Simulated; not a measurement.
# How well the gap of Si2N2O (Sinoite) can be computed, part 2 of 2

Aim: a best estimate of the quasiparticle gap of Si2N2O (Sinoite), with each correction and its cost laid out.

Density functionals, hybrids, G0W0, plane waves, PAW. Known limits of the many-body steps: not at the basis limit; coarse k mesh.

So far. Step 9 (G0W0@LDA, 2×2×2 mesh, 301 empty bands, screening to 108 …): Against the run with 4×4×4 mesh, 301 empty bands, screening to 108 eV, PAW set soft_1 files, the gap moves by +0.015 eV. Step 10 (G0W0@HSE06, 4×4×4 mesh, 301 empty bands, screening to …): Against the run with 4×4×4 mesh, 301 empty bands, screening to 108 eV, PAW set soft_1 files on LDA, the gap moves by +0.71 eV, while the start moved by +1.68 eV.

In doubt: masses and optical values from hybrid runs of this build are listed as unsure (steps 10, 13), which bears on the screening that GW takes from such a start.

## 11. G0W0@LDA, 4×4×4 mesh, 301 empty bands, screening to 108 eV, plasmon pole, PAW set soft_1 files

A plasmon pole stands in for the full frequency dependence of the screening; this run shows what that costs in accuracy.

This step: G0W0 on LDA, plane waves, PAW; PAW set soft_1.

input.yaml reads:

```yaml
crystal:
  lattice:
    - [4.4345, -2.7465, 0.0]
    - [4.4345, 2.7465, 0.0]
    - [0.0, 0.0, 4.849]
  atoms:
    - { symbol: Si, position: [0.0268637667, 0.3273850703, 0.2756089553] }
    - { symbol: Si, position: [0.9731362333, 0.6726149297, 0.7756089553] }
    - { symbol: Si, position: [0.6726149297, 0.9731362333, 0.2756089553] }
    - { symbol: Si, position: [0.3273850703, 0.0268637667, 0.7756089553] }
    - { symbol: "N", position: [0.0959594669, 0.3430010005, 0.6197741386] }
    - { symbol: "N", position: [0.9040405331, 0.6569989995, 0.1197741386] }
    - { symbol: "N", position: [0.6569989995, 0.9040405331, 0.6197741386] }
    - { symbol: "N", position: [0.3430010005, 0.0959594669, 0.1197741386] }
    - { symbol: O, position: [0.7922063002, 0.2077936998, 0.2252338121] }
    - { symbol: O, position: [0.2077936998, 0.7922063002, 0.7252338121] }
kpoints:
  mp_grid: { grid: [4, 4, 4] }
hamiltonian:
  xc: lda
  pseudopotentials: { kind: paw, paw: { folder: soft_1 }, xc_functional: pbe }
scf:
  occupations: { method: fixed }
gw:
  n_empty_bands: 301
  ecut_chi: 108
  qp_bands: [v3, c3]
  qp_kpoints: band_edges
  screening: { model: godby_needs }
```

On the command line:

```bash
$ dft run input.yaml --threads 3 --pin off --max-ram 92160MiB --backend cuda --events-out ev --progress --plain --runs-dir out --devices 1 --max-vram 13GiB
```

The job ended after 47 s (1 × NVIDIA H100 80GB HBM3 (shared by 6 runs) with 3 threads of AMD EPYC 7R13 (Zen 3), shared host; peak memory 2.1 GiB; 91 s of CPU time).

This step gave:

| Item | Value |
| --- | --- |
| bands summed | 325 |
| plasmon-pole fit frequency | 23.67 eV |
| RPA ε∞ on this mesh (eigenvalues) | 3.051, 3.297, 3.439 |
| plane waves in the screening matrix | 291 |
| G0W0 gap on the mesh | 6.858 eV |
| k of the valence top | 0, 0, 0 |
| k of the conduction bottom | 0, 0, 0 |
| starting gap on the mesh | 4.942 eV |
| least direct G0W0 gap on the computed points | 6.858 eV |

Against the run with 4×4×4 mesh, 301 empty bands, screening to 108 eV, PAW set soft_1 files, the gap moves by −0.03 eV.

## 12. G0W0@LDA, 4×4×4 mesh, 301 empty bands, screening to 108 eV, hard PAW files

Other atomic data (hard PAW) test the pseudisation: the cutoff goes from 420 to 930 eV, with the same valence electrons.

This step: G0W0 on LDA, plane waves, PAW.

input.yaml: that of step 11 with these lines changed.

```diff
@@ -20,3 +20,3 @@
   xc: lda
-  pseudopotentials: { kind: paw, paw: { folder: soft_1 }, xc_functional: pbe }
+  pseudopotentials: { kind: paw, source: dft }
 scf:
@@ -28,2 +28,2 @@
   qp_kpoints: band_edges
-  screening: { model: godby_needs }
+  screening: { model: contour_deformation }
```

It took 74 s on 1 × NVIDIA H100 80GB HBM3 (shared by 6 runs) with 3 threads; peak memory 2.4 GiB; 2.1 min of CPU time.

Numbers from this step:

```
bands summed                                 : 325
RPA ε∞ on this mesh (eigenvalues)            : 3.047, 3.294, 3.436
plane waves in the screening matrix          : 291
G0W0 gap on the mesh                         : 6.905 eV
k of the valence top                         : 0, 0, 0
k of the conduction bottom                   : 0, 0, 0
starting gap on the mesh                     : 4.950 eV
least direct G0W0 gap on the computed points : 6.905 eV
```

Against the run with 4×4×4 mesh, 301 empty bands, screening to 108 eV, PAW set soft_1 files, the gap moves by +0.013 eV.

## 13. G0W0@PBE0, 4×4×4 mesh, 301 empty bands, screening to 108 eV, PAW set soft_1 files

This step: G0W0 on PBE0, plane waves, PAW; PAW set soft_1.

input.yaml: that of step 12 with these lines changed.

```diff
@@ -19,4 +19,4 @@
 hamiltonian:
-  xc: lda
-  pseudopotentials: { kind: paw, source: dft }
+  xc: pbe0
+  pseudopotentials: { kind: paw, paw: { folder: soft_1 } }
 scf:
```

The job ended after 2.1 min (1 × NVIDIA H100 80GB HBM3 (shared by 6 runs) with 3 threads; peak memory 2 GiB; 2.9 min of CPU time).

This step gave:

- bands summed: 325
- RPA ε∞ on this mesh (eigenvalues): 2.526, 2.709, 2.800
- plane waves in the screening matrix: 291
- G0W0 gap on the mesh: 7.805 eV
- k of the valence top: 0, 0, 0
- k of the conduction bottom: 0, 0, 0
- starting gap on the mesh: 7.375 eV
- least direct G0W0 gap on the computed points: 7.805 eV

Against the run with 4×4×4 mesh, 301 empty bands, screening to 108 eV, PAW set soft_1 files on HSE06, the gap moves by +0.20 eV, while the start moved by +0.75 eV.

## 14. The ladder

Times are wall times on 1 × NVIDIA H100 80GB HBM3 (shared by 6 runs) with 3 threads of AMD EPYC 7R13 (Zen 3), shared host, good to a factor of about two. G0W0 rows are gaps on the mesh, lowered by the amount that the mesh misses the start's edges, a rough step that assumes the same correction there.

| level | gap (eV) | least direct gap (eV) | time |
| --- | --- | --- | --- |
| LDA | 4.94 | 4.94 | 10 s |
| HSE06 | 6.62 | 6.62 | 34 s |
| PBE0 | 7.38 | 7.38 | 48 s |
| G0W0@LDA (106 empty bands) | 6.60 | - | 17 s |
| G0W0@LDA (301 empty bands) | 6.89 | - | 50 s |
| G0W0@LDA (647 empty bands) | 7.05 | - | 1.9 min |
| G0W0@LDA (301 empty bands, 2×2×2) | 6.91 | - | 15 s |
| G0W0@HSE06 (301 empty bands) | 7.60 | - | 94 s |
| G0W0@LDA (301 empty bands, plasmon pole) | 6.86 | - | 47 s |
| G0W0@LDA (301 empty bands, hard PAW) | 6.90 | - | 74 s |
| G0W0@PBE0 (301 empty bands) | 7.80 | - | 2.1 min |

## 15. Adding up the best estimate

| term | eV | running total (eV) |
| --- | --- | --- |
| G0W0 on the mesh, top rung | 7.050 | 7.050 |
| to the limit, by a line in one over the bands through the two top rungs | +0.149 | 7.199 |

Changes that are not added in, each against a run with equal bands and cutoff:

| change | eV |
| --- | --- |
| the coarser 2×2×2 mesh (change of the correction alone) | +0.02 |
| start HSE06 | +0.71 |
| plasmon pole in place of full frequency | −0.03 |
| hard PAW files | +0.01 |
| start PBE0 | +0.91 |

## 16. Summary of results

| Property | Result |
| --- | --- |
| LDA gap | 4.94 eV, direct |
| HSE06 | 6.62 eV |
| PBE0 | 7.38 eV |
| G0W0, top rung on the mesh | 7.05 eV |
| best estimate, G0W0@LDA | 7.20 eV |
| GW settings of the top rung | 4×4×4 mesh, 647 empty bands, screening to 180 eV, PAW set soft_1 files |
| known limits | one-shot GW, static lattice |

In words: The best estimate for G0W0@LDA is 7.20 eV, direct on the mesh, against 4.94 eV at the start. The pair of rungs below gives a limit −0.11 eV away. Of the changes left open the largest, +0.91 eV, comes from starting at PBE0. Among the functionals PBE0 comes nearest: +0.18 eV from the estimate. The RPA ε∞ on the GW mesh averages 3.2 against 3.4 from perturbation theory, which takes a denser mesh of its own and holds the xc response as well. All runs took 11 min, 81 % of it in G0W0.

[Paths, hosts, dates, memory and timing lines, banners, echoed tables and standing remarks are left out of the program output.]

[Logs are printed without paths, hosts, clocks, repeated set-up lines and the standing remarks that a program may print on its own settings, such as how far it seeks lower states.]

[Runs of the session that timed out or met a known fault of the program may be left out.]

[Cells called generated may have been cut or substituted from an entry of the Crystallography Open Database or the Materials Project.]

[Hosts, paths, dates, database ids (printed as entryN), source tags and the programs' standing remarks are cut or masked in the printed files.]
